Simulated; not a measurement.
# H_i (bond centre, by S) in MgSc2S4 (Fd-3m): charge-transition levels and formation energies

Aim: at which Fermi levels does H_i (bond centre, by S) in MgSc2S4 (Fd-3m) change its charge? The model is a cell of 56 host atoms with 1 H put in.

Program: an electronic-structure code. Level of theory: place-levels on PBEsol runs: charge-transition levels and formation energies with image-charge correction and potential alignment at the atomic sites. Results are calculated unless marked as measured.

Report form: the programs' logs are mostly left out.

## 1. The starting structure

The cell holds 57 atoms: 8 Mg, 16 Sc, 32 S and 1 H. Cell: a = 10.581 Å, b = 10.581 Å, c = 10.581 Å, α = 90.0°, β = 90.0°, γ = 90.0°. It derives from MgSc2S4 (space group Fd-3m). Nearest the centre at fractional (0.316, 0.684, 0.684): H57 at 0.00 Å, Mg6 at 1.22 Å, S26 at 1.22 Å, S42 at 3.07 Å, S38 at 3.07 Å, S54 at 3.07 Å, Sc12 at 3.38 Å, Sc13 at 3.38 Å.

Screening for the image-charge correction: ε∞ = 6.61, ε0 = 15.67, computed on the host (DFPT, PBEsol).

The cell's shortest repeat is 10.6 Å.

## 2. Charge states

Levels follow from differences of total energies between charge states, each relaxed by itself.

Each atom starts 0.05 Å or so off its site in a random direction: a symmetric start keeps its symmetry, and would miss off-centre moves and Jahn–Teller distortions. Forces are taken at one point at (¼, ¼, ¼). The cell holds 1 electron more than the neutral one, with a uniform background that keeps it neutral on the whole.

The sampling was tested on the host first: at the k-points planned (1x1x1 shifted 0.25 0.25 0.25) its energy lies 0.000 eV an atom from the dense-mesh value, under the bound of 0.02 eV set for this test; that bounds the host's error, not the defect's.

One state's input; the others differ in charge, spin, start and seed, and in occupations where the table says so.

Input file qm1.relax/input.yaml:

```yaml
crystal:
  lattice:
    - [10.58071308, 0.0, 0.0]
    - [0.0, 10.58071308, 0.0]
    - [0.0, 0.0, 10.58071308]
  atoms:
    - { symbol: Mg, position: [0.0, 0.0, 0.0] }
    - { symbol: Mg, position: [0.0, 0.5, 0.5] }
    - { symbol: Mg, position: [0.5, 0.0, 0.5] }
    - { symbol: Mg, position: [0.5, 0.5, 0.0] }
    - { symbol: Mg, position: [0.25, 0.25, 0.25] }
    - { symbol: Mg, position: [0.25, 0.75, 0.75] }
    - { symbol: Mg, position: [0.75, 0.25, 0.75] }
    - { symbol: Mg, position: [0.75, 0.75, 0.25] }
[... 44 atom lines left out ...]
    - { symbol: S, position: [0.11691722, 0.38308278, 0.11691722] }
    - { symbol: S, position: [0.11691722, 0.88308278, 0.61691722] }
    - { symbol: S, position: [0.61691722, 0.38308278, 0.61691722] }
    - { symbol: S, position: [0.61691722, 0.88308278, 0.11691722] }
  supercell: [1, 1, 1]
  defects:
    - { interstitial: { symbol: H, position: [0.316325, 0.683675, 0.683675] } }
total_charge: -1
basis:
  ecutwfc: 420
  xc_grid: 2
hamiltonian:
  xc: pbesol
kpoints:
  mp_grid: { grid: [1, 1, 1], shift: [0.25, 0.25, 0.25] }
scf:
  occupations: { method: fixed }
  max_iter: 60
output:
  forces: true
  charged_corrections: { epsilon: 6.61, static_epsilon: 15.67 }
relax:
  f_tol: 0.02
  max_steps: 80
  random_displacement: { amplitude: 0.05, seed: 3899 }
checkpoint:
  write: "../qm1.relax.run"
  compress: false
  write_wavefunctions: true
  write_every: 100000
```

Started as:

```bash
dft run input.yaml --threads 4 --pin off --max-ram 7536MiB --backend cpu --events-out ev --progress --plain --runs-dir out
```

Defect states can disperse in a cell of this size, so the energy is taken again at a 2×2×2 shifted mesh, on the relaxed structure.

The run of this state that the levels use, under PBEsol:

Input file qm1.point/input.yaml:

```yaml
crystal:
  checkpoint: "../qm1.relax.run"
  host: checkpoint
total_charge: -1
basis:
  ecutwfc: 420
  xc_grid: 2
hamiltonian:
  xc: pbesol
kpoints:
  mp_grid: { grid: [2, 2, 2], shift: [0.5, 0.5, 0.5] }
scf:
  occupations: { method: fermi_dirac, width: 0.01 }
  max_iter: 60
output:
  forces: true
  eigenvalues: true
  charged_corrections:
    epsilon: 6.61
    static_epsilon: 15.67
    defect_position: [0.316325, 0.683675, 0.683675]
  eigenstates: { localisation: true }
  populations: true
  band_densities: [{ bands: [v1, v1] }, { bands: [c1, c1] }]
  write_density: true
  write_potential: true
  volumetric_format: npy
  elf: true
checkpoint:
  read: "../qm1.relax.run"
  write: "../qm1.point.run"
  compress: false
  write_wavefunctions: false
  write_every: 100000
```

Relaxations under PBEsol at one point at (¼, ¼, ¼); times on 4 threads of Arm Neoverse V1, shared host:

```csv
charge,moment (μB),occupations,outcome,steps,largest displacement against the far atoms (Å),time
−1,0,fixed,converged,14,1.74,3 min
0,1,fixed,converged,15,1.75,6.3 min
+1,0,fixed,converged,13,1.76,2.7 min
−1,2,fixed,converged,16,1.76,9.6 min
```

Single points under PBEsol at a 2×2×2 shifted mesh; times on 4 threads of Arm Neoverse V1, shared host:

| charge | moment (μB) | occupations | outcome | time |
| --- | --- | --- | --- | --- |
| −1 | 0 | fermi-dirac | converged | 1.7 min |
| 0 | 1 | fermi-dirac | converged | 3.3 min |
| +1 | 0 | fermi-dirac | converged | 1.7 min |
| −1 | 2 | fermi-dirac | converged | 3.7 min |

Distances (Å) from H57 to the nearest atoms after relaxation with PBEsol:

```
charge  moment (μB)      1.       2.       3.      4.      5.       6.
    −1            0  S 1.38  Mg 2.84   S 2.89  S 2.89  S 2.98  Sc 3.51
    −1            2  S 1.37  Mg 2.90   S 2.92  S 2.95  S 2.97  Sc 3.51
     0            1  S 1.37  Mg 2.89   S 2.94  S 2.94  S 2.95  Sc 3.52
    +1            0  S 1.36   S 2.87  Mg 2.93  S 3.02  S 3.02  Sc 3.44
```

## 3. Placing the levels, PBEsol

A charged cell interacts with its images and the background, and its potential has another zero than the host's. place-levels removes the first by a point-charge model, screened by the static dielectric constant since the ions have relaxed around the charge, and the second by comparing potentials at atoms far from the defect.

The host is a run of the defect-free crystal in the same cutoffs, grids and k-points, so that basis and sampling errors cancel in part in the differences. Its band edges come from a run of the primitive cell that searches the zone for them. Chemical potentials are energies per atom of H (H2 molecule), run with the same functional and cutoff.

Input file levels.point.yaml:

```yaml
host:
  run: host.point.run
  levels_from: { run: edges.point.run }
states: [qm1.point.run, q0_M1.point.run, qp1.point.run, qm1_M2.point.run]
geometry_from:
  qm1.point.run: qm1.relax.run
  q0_M1.point.run: q0_M1.relax.run
  qp1.point.run: qp1.relax.run
  qm1_M2.point.run: qm1_M2.relax.run
  host.point.run: host.relax.run
chemical_potentials:
  H:
    energy: -15.609288
    dataset: "<sha256 of the dataset>"
epsilon: 6.61
static_epsilon: 15.67
vertical:
  - { from: qm1.point.run, to: qm1.point_neutral.run }
  - { from: qp1.point.run, to: qp1.point_neutral.run }
  - { from: qm1_M2.point.run, to: qm1_M2.point_neutral.run }
```

Started as:

```bash
dft place-levels levels.point.yaml -- --threads 4 --pin off --max-ram 7536MiB
```

Run time: 0.48 s. Hardware: 4 threads of Arm Neoverse V1, shared host.

Levels between the charges placed, in eV above the valence top:

|  | gap (eV) | (+1/0) | (0/−1) |
| --- | --- | --- | --- |
| PBEsol | 1.46 | 1.48 | 1.46 |

Corrections by state:

```csv
charge,moment (μB),image terms and alignment (eV),band filling (eV),ε used,"over the lowest of its charge, as the program ranks them, band filling apart (eV)"
+1,0.0,0.100,-,15.67,0.000
0,1.0,0.000,-0.239,-,0.000
−1,0.0,0.026,-0.663,15.67,0.000
−1,2.0,0.024,-,15.67,0.098
```

The charged structures listed were also run neutral, and place-levels reads from each pair, by the potential or the spins, how wide the charge is by which they differ; that can be the carrier of either run.

| charge | rms radius (Å) | spread where it is widest against the cell (Å) | wide from (Å) | reading |
| --- | --- | --- | --- | --- |
| +1 | 6.6 | 3.82 | 1.83 | wide |
| −1 | 6.7 | 3.85 | 1.83 | wide |

The neutral runs of these pairs need not share the spin of the lowest neutral state, and very wide values only mean spread over the cell.

From the program's caveats on the states, each cut to its opening words:

- charge +1: it parts from the run at its places by a charge that spreads by about 3.8 Å along one vector (1.8 Å or more is wide), by its potential at epsilon 6.61, taken [...]
- charge +1: its alignment with the host at atomic sites is doubtful: the mean over the far sites moves by -0.0807 eV from their farther parts to their nearer, more than [...]
- charge +1: the far atoms show a dipole or second moment of the defect's charge, for which the correction takes or leaves out 0.054 eV: further moments aren't read, and [...]
- charge 0 (1 μB): a band-filling correction moves a carrier to the host's band edge, which changes its energy by -0.239 eV
- charge 0 (1 μB): its alignment with the host at atomic sites is doubtful: the mean over the far sites moves by -0.0882 eV from their farther parts to their nearer, more than [...]
- charge 0 (1 μB): the far atoms show a dipole or second moment of the defect's charge, for which the correction takes or leaves out 0.052 eV: further moments aren't read, and [...]
- charge −1: it parts from the run at its places by a charge that spreads by about 3.9 Å along one vector (1.8 Å or more is wide), by its potential at epsilon 6.61, taken [...]
- charge −1: a band-filling correction moves a carrier to the host's band edge, which changes its energy by -0.663 eV
- charge −1: its alignment with the host at atomic sites is doubtful: the mean over the far sites moves by -0.0998 eV from their farther parts to their nearer, more than [...]
- charge −1: the far atoms show a dipole or second moment of the defect's charge, for which the correction takes or leaves out 0.053 eV: further moments aren't read, and [...]
- charge −1 (2 μB): it parts from the run at its places by a charge that spreads by about 4.4 Å along one vector (1.8 Å or more is wide), by its potential at epsilon 6.61, taken [...]
- charge −1 (2 μB): its alignment with the host at atomic sites is doubtful: the mean over the far sites moves by -0.0994 eV from their farther parts to their nearer, more than [...]
- charge −1 (2 μB): its moments are held at its close (magnetization.spin_locking), by a field of 0.056 eV a Bohr magneton, and its energy and levels are of the state that this [...]

Formation energies (eV), elemental references (Δμ(H) = 0.00 eV):

| charge | Fermi level at the valence top | at the conduction bottom |
| --- | --- | --- |
| +1 | -0.30 | 1.17 |
| 0 | 1.18 | 1.18 |
| −1 | 2.64 | 1.18 |

## 4. Effect of the sampling

The relaxations' own energies give the levels at their sampling, for comparison.

Input file levels.relax_mesh.yaml:

```yaml
host:
  run: host.relax.run
  levels_from: { run: edges.relax.run }
states: [qm1.relax.run, q0_M1.relax.run, qp1.relax.run, qm1_M2.relax.run]
chemical_potentials:
  H:
    energy: -15.609288
    dataset: "<sha256 of the dataset>"
```

Started as:

```bash
dft place-levels levels.relax_mesh.yaml -- --threads 4 --pin off --max-ram 7536MiB
```

Wall time 0.16 s (4 threads).

Levels between neighbouring charges, in eV above the valence top:

```csv
,gap (eV),(+1/0),(0/−1)
"one point at (¼, ¼, ¼)",1.46,1.48,1.46
a 2×2×2 shifted mesh,1.46,1.48,1.46
```

Going from one point at (¼, ¼, ¼) to a 2×2×2 shifted mesh moves formation energies against the elements by up to 0.01 eV; band-filling terms, which differ between samplings, are in these energies.

## 5. What a wrong or other choice does

In this try the input is made faulty on purpose, to show what that does.

Another version of the file is tried.

levels.try1.yaml is levels.point.yaml with these lines changed:

```diff
-states: [qm1.point.run, q0_M1.point.run, qp1.point.run, qm1_M2.point.run]
+states: [qm1.relax.run, q0_M1.point.run, qp1.point.run, qm1_M2.point.run]
-  qm1.point.run: qm1.relax.run
```

Started as:

```bash
dft place-levels levels.try1.yaml -- --threads 4 --pin off --max-ram 7536MiB
```

It took 0.4 s on 4 threads of Arm Neoverse V1, shared host.

The change: a state from another k-mesh.

The command refused this file.

## 6. Outcome

```
gap of the host                                                             : 1.46 eV (PBEsol)
level (plus 1/0)                                                            : 1.48 eV above the valence top, past the conduction bottom, not a change between lowest states (1.71 eV above the valence top without the band-filling term)
level (0/minus 1)                                                           : 1.46 eV above the valence top, at the conduction bottom, not a change between lowest states (1.89 eV above the valence top without the band-filling term)
lowest of the charges placed, just above the valence top (0.02 eV)          : +1
lowest of the charges placed, just below the conduction bottom (0.02 eV)    : +1
lowest formation energy at mid-gap of the charges run, elemental references : 0.43 eV
```

In words: Of the charges placed (−1, 0 and +1), +1 is the lowest from 0.02 eV above the valence top to 0.02 eV below the conduction bottom, a gap of 1.46 eV. Charges above +1 were not placed, so these runs say nothing of levels that involve them. States placed: +1 at 0 μB; 0 at 1 μB; −1 at 0 μB and 2 μB. Other spin states or structures, where not listed, weren't placed. The program finds carriers beyond a band edge of the host and adds a band-filling term at charge −1 (-0.66 eV) and 0 (-0.24 eV); steps to such a charge show no bound level, and a defect level inside a band would be read the same way. H is taken at its element; compounds, which aren't counted here, bound the chemical potentials and would shift these formation energies. Going from one point at (¼, ¼, ¼) to a 2×2×2 shifted mesh moves formation energies against the elements by up to 0.01 eV; band-filling terms, which differ between samplings, are in these energies. The program doubts the alignment of potentials for at least one state, a sign that the cell is small. Keep in mind: PBEsol makes the gap too small and tends to spread out bound carriers.

[Logs are printed without paths, hosts, clocks, repeated set-up lines and the standing remarks that a program may print on its own settings, such as how far it seeks lower states.]

[Hosts, paths, dates, database ids (printed as entryN), source tags and the programs' standing remarks are cut or masked in the printed files.]

[Where a table of states has a column of steps, it counts the stored structures, which are thinned; the runs took as many ionic steps or more.]

[A defect's name tells the site on which it was built; relaxed atoms can leave that site.]

[For some hosts the program warned that the k-mesh of the response run may be too coarse for force constants and the static dielectric constant; such warnings are not shown here.]
